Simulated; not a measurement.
# The substitutional impurity F_C in CaC2 (C2/c) at charge −1

Aim: the structure, spin and electronic states of F_C in CaC2 (C2/c) with charge −1. The model is a cell of 96 host atoms with 1 C taken out and 1 F put in.

Calculated with an electronic-structure code; plane-wave PAW DFT, LDA; relaxation and single points of a defect supercell at fixed charge in a uniform background.

## Step 1: The structure

The cell holds 96 atoms: 32 Ca, 63 C and 1 F. Its edges and angles: a = 12.844 Å, b = 10.272 Å, c = 14.411 Å, α = 99.7°, β = 105.6°, γ = 51.3°. It derives from CaC2 (space group C2/c). Nearest the centre at fractional (0.642, 0.430, 0.469): F62 at 0.00 Å, C90 at 1.25 Å, Ca4 at 2.51 Å, Ca51 at 2.57 Å, Ca50 at 2.68 Å, Ca78 at 2.78 Å, Ca77 at 3.03 Å, C44 at 3.24 Å. The cell carries charge −1.

Screening for the image-charge correction: ε∞ = principal values (3.92, 4.40, 4.47), ε0 = principal values (8.51, 8.80, 9.54), computed on the host (DFPT, LDA).

The cell's shortest repeat is 10.3 Å.

## Step 2: Relaxing the atoms, LDA

The atoms start from small random displacements. Forces are taken at the zone centre alone. The cell holds 1 electron more than the neutral one, with a uniform background that keeps it neutral on the whole.

A first try with fixed occupations did not converge (80 cycles in all, 1.8 min). This run has a Fermi–Dirac width of 0.01 eV.

Input file qm1.relax_smeared/input.yaml:

```yaml
crystal:
  lattice:
    - [6.42145824, 0.0, 0.0948759]
    - [6.42145824, 8.01689808, 0.0948759]
    - [-2.03853787, 0.0, 6.91109613]
  atoms:
    - { symbol: Ca, position: [0.08359994, 0.91640006, 0.75] }
    - { symbol: Ca, position: [0.33359994, 0.16640006, 0.75] }
    - { symbol: Ca, position: [0.58359994, 0.41640006, 0.75] }
    - { symbol: Ca, position: [0.83359994, 0.66640006, 0.75] }
    - { symbol: Ca, position: [0.16640006, 0.33359994, 0.25] }
    - { symbol: Ca, position: [0.41640006, 0.58359994, 0.25] }
    - { symbol: Ca, position: [0.66640006, 0.83359994, 0.25] }
    - { symbol: Ca, position: [0.91640006, 0.08359994, 0.25] }
    - { symbol: C, position: [0.10607376, 0.68032536, 0.56119787] }
    - { symbol: C, position: [0.35607376, 0.93032536, 0.56119787] }
    - { symbol: C, position: [0.60607376, 0.18032536, 0.56119787] }
    - { symbol: C, position: [0.85607376, 0.43032536, 0.56119787] }
    - { symbol: C, position: [0.03327553, 0.18032536, 0.93880213] }
    - { symbol: C, position: [0.28327553, 0.43032536, 0.93880213] }
    - { symbol: C, position: [0.53327553, 0.68032536, 0.93880213] }
    - { symbol: C, position: [0.78327553, 0.93032536, 0.93880213] }
    - { symbol: C, position: [0.21672447, 0.06967464, 0.06119787] }
    - { symbol: C, position: [0.46672447, 0.31967464, 0.06119787] }
    - { symbol: C, position: [0.71672447, 0.56967464, 0.06119787] }
    - { symbol: C, position: [0.96672447, 0.81967464, 0.06119787] }
    - { symbol: C, position: [0.14392624, 0.56967464, 0.43880213] }
    - { symbol: C, position: [0.39392624, 0.81967464, 0.43880213] }
    - { symbol: C, position: [0.64392624, 0.06967464, 0.43880213] }
    - { symbol: C, position: [0.89392624, 0.31967464, 0.43880213] }
  supercell: [2, 1, 2]
  defects: [{ substitution: { at: 61, symbol: F } }]
total_charge: -1
basis:
  ecutwfc: 420
  xc_grid: 2
hamiltonian:
  xc: lda
kpoints:
  mp_grid: { grid: [1, 1, 1] }
scf:
  occupations: { method: fermi_dirac, width: 0.01 }
  max_iter: 80
output:
  forces: true
  charged_corrections:
    epsilon: [[3.98, 0.0, 0.16], [0.0, 4.47, 0.0], [0.16, 0.0, 4.34]]
    static_epsilon: [[8.94, 0.0, -0.29], [0.0, 8.51, 0.0], [-0.29, 0.0, 9.4]]
relax:
  f_tol: 0.02
  max_steps: 80
  random_displacement: { seed: 6404 }
checkpoint:
  write: "../qm1.relax_smeared.run"
  compress: false
  write_wavefunctions: true
  write_every: 100000
```

The run is started by

```bash
> dft run input.yaml --threads 4 --pin off --max-ram 6594MiB --backend cpu --events-out ev --progress --plain --runs-dir out
```

Numbers of over 12 decimals in the logs are rounded to 6 here.

The program printed:

```text
[... repeated set-up lines and file paths are left out, and long positions are rounded to six places ...]
Engine: dft, aarch64-unknown-linux-gnu
Pseudopotentials: kind: paw
Pseudopotential: Ca, paw, valence charge 10, recommended cutoff 420 eV (normal), Ca.paw
Pseudopotential: C, paw, valence charge 4, recommended cutoff 420 eV (normal), C.paw
Pseudopotential: F, paw, valence charge 7, recommended cutoff 420 eV (normal), F.paw
Functional definition: SPW92
  exchange = slater_x
  correlation = pw_c
Crystal: 96 atoms, lattice volume = 1429.340 Å³
Basis set: ecut = 420 eV, 27923 PW (Γ), exchange–correlation on 180×144×200 points (8 copies of the dense FFT grid, shifted against one another)
Bands: 386, of which v1, the nominal top of the filled ones, is band 290 counted from 1 (289 counted from 0)
Symmetry: 1 space group operations
k-points: 1
Non-local potential: Ca, projectors of the file, l = 0: 3, l = 1: 2, l = 2: 2
Non-local potential: C, projectors of the file, l = 0: 2, l = 1: 2, l = 2: 1
Non-local potential: F, projectors of the file, l = 0: 2, l = 1: 2, l = 2: 1
PAW form: soft (Blöchl's): semilocal exchange-correlation on the pseudo side does not see the compensation charge
PAW frozen core: Ca, regenerated for the run's functional, and the local potential with it (the file was generated under x = pbe(κ = 0.804, μ = 0.219515), c = pbe(β = 0.066725))
PAW frozen core: C, regenerated for the run's functional, and the local potential with it (the file was generated under x = pbe(κ = 0.804, μ = 0.219515), c = pbe(β = 0.066725))
PAW frozen core: F, regenerated for the run's functional, and the local potential with it (the file was generated under x = pbe(κ = 0.804, μ = 0.219515), c = pbe(β = 0.066725))
PAW one-centre angular grid: Ca, 110 points (default); XC on 64 Gauss nodes
PAW one-centre angular grid: C, 110 points (default); XC on 64 Gauss nodes
PAW one-centre angular grid: F, 110 points (default); XC on 64 Gauss nodes
Initial density: superposition of atomic densities (neutral atoms scaled as one to the charged cell's electrons: chi_scale 0, normalization atom), corrected by the library's trained network
Initial wavefunctions: pseudopotential atomic-orbital guess
Functional: x = slater, c = lda
SCF iter   1: F=—  HF=-72801.137489 eV  |F-HF|=—  |Δ(HF+E_count)|=         —  Δρ=1.06e-2  dr2=1.87e0  ethr=1.77e-3  ⟨swp⟩=6.0  Hψ=1667  notcnv=0  defer=55
preconditioner: auto → Resta (q_TF=auto, 2.348 Å⁻¹)  ε∞=3.3  [insulator: Δε(μ)=0.323 eV  Ē_g=14.728 eV  σ=0.010 eV  W_gap=1.00  n_scr=306 (ndim 8)  ℏωp=22.3 eV  f_vac=0.000  D(μ)=0.00/eV (n_scr^D=0)  ε∞_Penn≈3.3]
SCF iter   2: F=—  HF=-72800.651825 eV  |F-HF|=—  |Δ(HF+E_count)|=   4.86e-1  Δρ=5.16e-3  dr2=3.85e-1  ethr=3.22e-4  ⟨swp⟩=2.0  Hψ=612  notcnv=0  defer=89
SCF iter   3: F=—  HF=-72800.568461 eV  |F-HF|=—  |Δ(HF+E_count)|=   8.34e-2  Δρ=9.06e-3  dr2=1.18e0  ethr=6.63e-5  ⟨swp⟩=2.0  Hψ=562  notcnv=0  defer=89  recentre
SCF iter   4: F=—  HF=-72800.569359 eV  |F-HF|=—  |Δ(HF+E_count)|=   8.98e-4  Δρ=2.76e-3  dr2=1.52e-1  ethr=6.63e-5  ⟨swp⟩=2.0  Hψ=578  notcnv=0  defer=89
SCF iter   5: F=—  HF=-72800.543332 eV  |F-HF|=—  |Δ(HF+E_count)|=   2.60e-2  Δρ=1.27e-3  dr2=1.77e-2  ethr=2.62e-5  ⟨swp⟩=2.0  Hψ=465  notcnv=0  defer=89
SCF iter   6: F=—  HF=-72800.541419 eV  |F-HF|=—  |Δ(HF+E_count)|=   1.91e-3  Δρ=9.99e-4  dr2=8.15e-3  ethr=3.05e-6  ⟨swp⟩=2.0  Hψ=423  notcnv=0  defer=89
SCF iter   7: F=—  HF=-72800.543433 eV  |F-HF|=—  |Δ(HF+E_count)|=   2.01e-3  Δρ=1.23e-4  dr2=1.68e-4  ethr=1.40e-6  ⟨swp⟩=2.0  Hψ=298  notcnv=0  defer=89
SCF iter   8: F=—  HF=-72800.543442 eV  |F-HF|=—  |Δ(HF+E_count)|=   9.14e-6  Δρ=2.88e-5  dr2=1.50e-5  ethr=2.90e-8  ⟨swp⟩=2.0  Hψ=555  notcnv=0  defer=89
SCF iter   9: F=—  HF=-72800.543444 eV  |F-HF|=—  |Δ(HF+E_count)|=   1.58e-6  Δρ=2.44e-5  dr2=1.05e-5  ethr=1.72e-9  ⟨swp⟩=4.0  Hψ=941  notcnv=0
SCF iter  10: F=-72800.543442 eV  HF=-72800.543443 eV  |F-HF|=1.57e-6  |Δ(HF+E_count)|=   3.10e-7  Δρ=1.10e-5  dr2=2.04e-6  ethr=1.72e-9  ⟨swp⟩=3.0  Hψ=841  notcnv=0
SCF 1 converged in 10 iterations: F = -72800.543442 eV  dr2 = 2.04e-6
  greatest PAW one-centre occupation: 0.996 electrons in one spin orbital (limit 2), on the Ca atom at site 53 (counted from 0), in its partial waves of l = 0
relax step   1: F+E_penalty+E_count = -72800.54344181 eV  Δ(F+E_penalty+E_count) = +0.000e0 eV  max|allowed force component| = 9.905e0 eV/Å  Δτ_max = 0.0000 Å  (10 SCF iters, dr2 threshold 1.00e-5 eV, accepted)
[... the SCF cycles and remarks between the steps are left out from here to the last step ...]
relax step   2: F+E_penalty+E_count = -72809.07388368 eV  Δ(F+E_penalty+E_count) = -8.530e0 eV  max|allowed force component| = 2.956e0 eV/Å  Δτ_max = 0.1948 Å  (9 SCF iters, dr2 threshold 1.00e-4 eV, accepted)
relax step   3: F+E_penalty+E_count = -72809.60035936 eV  Δ(F+E_penalty+E_count) = -5.265e-1 eV  max|allowed force component| = 1.950e0 eV/Å  Δτ_max = 0.2000 Å  (7 SCF iters, dr2 threshold 1.00e-4 eV, accepted)
relax step   4: F+E_penalty+E_count = -72809.85322552 eV  Δ(F+E_penalty+E_count) = -2.529e-1 eV  max|allowed force component| = 9.176e-1 eV/Å  Δτ_max = 0.1950 Å  (7 SCF iters, dr2 threshold 1.00e-4 eV, accepted)
relax step   5: F+E_penalty+E_count = -72809.93966612 eV  Δ(F+E_penalty+E_count) = -8.644e-2 eV  max|allowed force component| = 4.413e-1 eV/Å  Δτ_max = 0.1774 Å  (6 SCF iters, dr2 threshold 1.00e-4 eV, accepted)
relax step   6: F+E_penalty+E_count = -72809.96320734 eV  Δ(F+E_penalty+E_count) = -2.354e-2 eV  max|allowed force component| = 1.343e-1 eV/Å  Δτ_max = 0.1301 Å  (6 SCF iters, dr2 threshold 4.31e-5 eV, accepted)
relax step   7: F+E_penalty+E_count = -72809.96000472 eV  Δ(F+E_penalty+E_count) = +3.203e-3 eV  max|allowed force component| = 2.405e-1 eV/Å  Δτ_max = 0.0378 Å  (6 SCF iters, dr2 threshold 1.67e-6 eV, rejected (line search))
relax step   8: F+E_penalty+E_count = -72809.97304881 eV  Δ(F+E_penalty+E_count) = -9.841e-3 eV  max|allowed force component| = 5.168e-2 eV/Å  Δτ_max = 0.0184 Å  (7 SCF iters, accepted)
relax step   9: F+E_penalty+E_count = -72809.97571650 eV  Δ(F+E_penalty+E_count) = -2.668e-3 eV  max|allowed force component| = 2.212e-2 eV/Å  Δτ_max = 0.0163 Å  (6 SCF iters, accepted)
SCF iter   1: F=—  HF=-72809.974051 eV  |F-HF|=—  |Δ(HF+E_count)|=         —  Δρ=3.81e-4  dr2=1.98e-3  ethr=8.00e-6  ⟨swp⟩=5.0  Hψ=801  notcnv=0  defer=88
SCF iter   2: F=—  HF=-72809.973668 eV  |F-HF|=—  |Δ(HF+E_count)|=   3.83e-4  Δρ=1.69e-4  dr2=2.40e-4  ethr=3.42e-7  ⟨swp⟩=2.0  Hψ=606  notcnv=0  defer=88
SCF iter   3: F=—  HF=-72809.973613 eV  |F-HF|=—  |Δ(HF+E_count)|=   5.54e-5  Δρ=4.26e-5  dr2=3.50e-5  ethr=4.14e-8  ⟨swp⟩=2.0  Hψ=556  notcnv=0  defer=88
SCF iter   4: F=—  HF=-72809.976084 eV  |F-HF|=—  |Δ(HF+E_count)|=   2.47e-3  Δρ=9.93e-6  dr2=1.08e-6  ethr=6.04e-9  ⟨swp⟩=2.0  Hψ=428  notcnv=0  defer=88
SCF iter   5: F=—  HF=-72809.976084 eV  |F-HF|=—  |Δ(HF+E_count)|=   1.68e-7  Δρ=2.38e-6  dr2=1.31e-7  ethr=1.86e-10  ⟨swp⟩=2.0  Hψ=556  notcnv=0  defer=88
SCF iter   6: F=-72809.976084 eV  HF=-72809.976084 eV  |F-HF|=1.82e-9  |Δ(HF+E_count)|=   8.37e-9  Δρ=6.89e-7  dr2=5.35e-9  ethr=1.72e-11  ⟨swp⟩=4.0  Hψ=1072  notcnv=0
SCF 10 converged in 6 iterations: F = -72809.976084 eV  dr2 = 5.35e-9
relax step  10: F+E_penalty+E_count = -72809.97608365 eV  Δ(F+E_penalty+E_count) = -3.672e-4 eV  max|allowed force component| = 1.068e-2 eV/Å  Δτ_max = 0.0054 Å  (6 SCF iters, accepted)
NSCF: frozen V_eff on 1 k-points
the band table was solved once a step of the walk had ended and its energy, with any forces and stress, was formed, with the checks that follow a solve (1668 applications of the Hamiltonian). They found nothing against the state; [...]
SCF converged after 6 iterations
Free energy (F): -72809.976084 eV
Harris-Foulkes:  -72809.976084 eV  (|F-HF|=1.82e-9)
Internal energy: -72809.976084 eV  (E = F + TS)
E sigma→0 (E₀):  -72809.976084 eV
Entropy (-TS):   -0.000000 eV (-0.000 meV/atom)
Fermi energy:    6.525073 eV
--- Per-component energies (eV) ---
  E_band       = -4559.303478
  E_kinetic    = 14602.468283
  E_local      = -30361.167382  (includes V_loc(G=0)·N_el)
  E_nonlocal   = 4061.276909
  E_hartree    = 9497.537238
  E_xc         = -7381.499537
  E_vxc        = -9238.575519  (∫ρ·V_xc dr)
  E_paw        = -32064.358444  (= ΣΔE_a)
  E_vpaw       = -2618.382605  (= ΣTr[D̂ρ^β])
  E_aug_tail   = 0.002342  (compensation charges beyond the density's cutoff)
  E_ewald      = -31177.368497
  E_core_change = 13.133004  (= ΣΔE_core)
  E_smearing   = -0.000000  (= −TS)
  E_closure    = 0.000000  (closes the sum)
  E_deformation_potential = -15.156341  (in the stress; not in F)
  Σ components = -72809.976084   (vs F -72809.976084, Δ=0.00e0)
--- Forces (eV/Å), atoms counted from 1 ---
  atom   1  Ca    -0.00629810     0.00118028    -0.00040234
  atom   2  Ca     0.00103831     0.00430178     0.00103317
  [... 1 atom left out ...]
  atom   4  Ca     0.00411861    -0.00564338     0.00190470
  [... 7 atoms left out ...]
  atom  12  C     -0.00067098    -0.00016480    -0.00191260
  [... 30 atoms left out ...]
  atom  43  C     -0.00117925     0.00184717     0.00111174
  atom  44  C     -0.00143428     0.00204965    -0.00612625
  [... 5 atoms left out ...]
  atom  50  Ca     0.00568793    -0.00017652     0.00295611
  atom  51  Ca    -0.00275853    -0.00162614     0.00174300
  [... 10 atoms left out ...]
  atom  62  F      0.00117989     0.00483110    -0.00318452
  [... 14 atoms left out ...]
  atom  77  Ca     0.00499752    -0.00414996     0.00193250
  atom  78  Ca     0.00241007    -0.00319515     0.00108452
  [... 11 atoms left out ...]
  atom  90  C     -0.00846082     0.00987191    -0.00572708
  [... 6 atoms left out ...]
  max |Σ_I F_I| component: 1.11e-4 eV/Å
--- Charged-cell corrections in eV (Makov–Payne, q = -1.000 e, ε = [[8.940, 0.000, -0.290], [0.000, 8.510, 0.000], [-0.290, 0.000, 9.400]]) ---
  F (periodic)     = -72809.976084  (uncorrected; the corrections below are reported, never added to it)
  E_corr1          = +0.198216  (monopole, q²α_M/2ε̄L, of the cell on which ε is isotropic)
  F Makov-Payne    = -72809.777867  (F + E_corr1; no measured alignment; for a localised charge, not one spread in a band: unchecked)
  no potential alignment in this run, which stands beside a crystal: run the host's input off dft write-host-input, and read the two finished runs by dft place-levels (neither reads a slab, a wire or a sheet, whose cell leaves a vacuum)
--- Band table (eV) ---
  k-point 0: bands = ["-33.2976", "-32.9986", "-32.9795", "-32.9750", [... 378 left out ...] "11.7747", "11.8054", "11.8254", "11.8403"]
--- Relaxed structure (10 steps of the walk, 9 accepted, 0 SCFs on fresh bases) ---
  F+E_penalty+E_count = -72809.97608365 eV   max|allowed force component| = 1.068e-2 eV/Å
  atoms:
    - { symbol: Ca, position: [0.038782, 0.916889, 0.376966] }
    - { symbol: Ca, position: [0.166486, 0.165006, 0.376873] }
    [... 1 atom left out ...]
    - { symbol: Ca, position: [0.406957, 0.675588, 0.371366] }
    [... 7 atoms left out ...]
    - { symbol: C, position: [0.427959, 0.432055, 0.281287] }
    [... 30 atoms left out ...]
    - { symbol: C, position: [0.363245, 0.565949, 0.527683] }
    - { symbol: C, position: [0.486975, 0.812337, 0.528734] }
    [... 5 atoms left out ...]
    - { symbol: Ca, position: [0.668454, 0.168709, 0.382411] }
    - { symbol: Ca, position: [0.796217, 0.405003, 0.387241] }
    [... 10 atoms left out ...]
    - { symbol: F, position: [0.620358, 0.456618, 0.446194] }
    [... 14 atoms left out ...]
    - { symbol: Ca, position: [0.587403, 0.330863, 0.624443] }
    - { symbol: Ca, position: [0.711227, 0.578798, 0.625847] }
    [... 11 atoms left out ...]
    - { symbol: C, position: [0.738708, 0.320457, 0.520473] }
    [... 6 atoms left out ...]
```

The job ended after 3.5 min (4 threads of Arm Neoverse N1, shared host; peak memory 1.8 GiB; 14 min of CPU time).

The steps of the relaxation:

| step | energy less that of the first step (eV) | largest force component (eV/Å) |
| --- | --- | --- |
| 1 | 0.0000 | 9.9053 |
| 2 | -8.5304 | 2.9561 |
| 3 | -9.0569 | 1.9501 |
| 4 | -9.3098 | 0.9176 |
| 5 | -9.3962 | 0.4413 |
| 6 | -9.4198 | 0.1343 |
| 7 | -9.4166 | 0.2405 |
| 8 | -9.4296 | 0.0517 |
| 9 | -9.4323 | 0.0221 |
| 10 | -9.4326 | 0.0107 |

Relaxation step 7 was tried and not accepted.

The atoms that moved most (Å, from the sites as typed, ahead of the random displacement, the mean shift of all atoms taken out):

| atom | dx | dy | dz | length |
| --- | --- | --- | --- | --- |
| F62 | -0.011 | 0.213 | -0.325 | 0.389 |
| Ca80 | -0.005 | 0.173 | -0.183 | 0.252 |
| Ca51 | -0.067 | -0.089 | 0.166 | 0.200 |
| C90 | 0.114 | 0.009 | -0.142 | 0.182 |
| C41 | 0.091 | -0.069 | 0.003 | 0.114 |
| Ca4 | -0.054 | 0.076 | -0.054 | 0.108 |
| Ca50 | 0.005 | 0.021 | 0.100 | 0.103 |
| C60 | -0.061 | -0.020 | 0.043 | 0.078 |

The largest force component ends at 0.0107 eV/Å, within the tolerance of 0.02 eV/Å. The energy fell by 9.43 eV, counted from the randomly displaced start.

Neighbours of F62 at the end:

| atom | distance (Å) |
| --- | --- |
| C90 | 1.544 |
| Ca4 | 2.292 |
| Ca51 | 2.343 |
| Ca50 | 2.661 |
| Ca78 | 2.959 |
| C12 | 3.040 |
| C44 | 3.084 |
| C57 | 3.127 |

(Part 1 of 2 ends here.)

[Logs are printed without paths, hosts, clocks, repeated set-up lines and the standing remarks that a program may print on its own settings, such as how far it seeks lower states.]

[Hosts, paths, dates, database ids (printed as entryN), source tags and the programs' standing remarks are cut or masked in the printed files.]

[A defect's name tells the site on which it was built; relaxed atoms can leave that site.]

[For some hosts the program warned that the k-mesh of the response run may be too coarse for force constants and the static dielectric constant; such warnings are not shown here.]
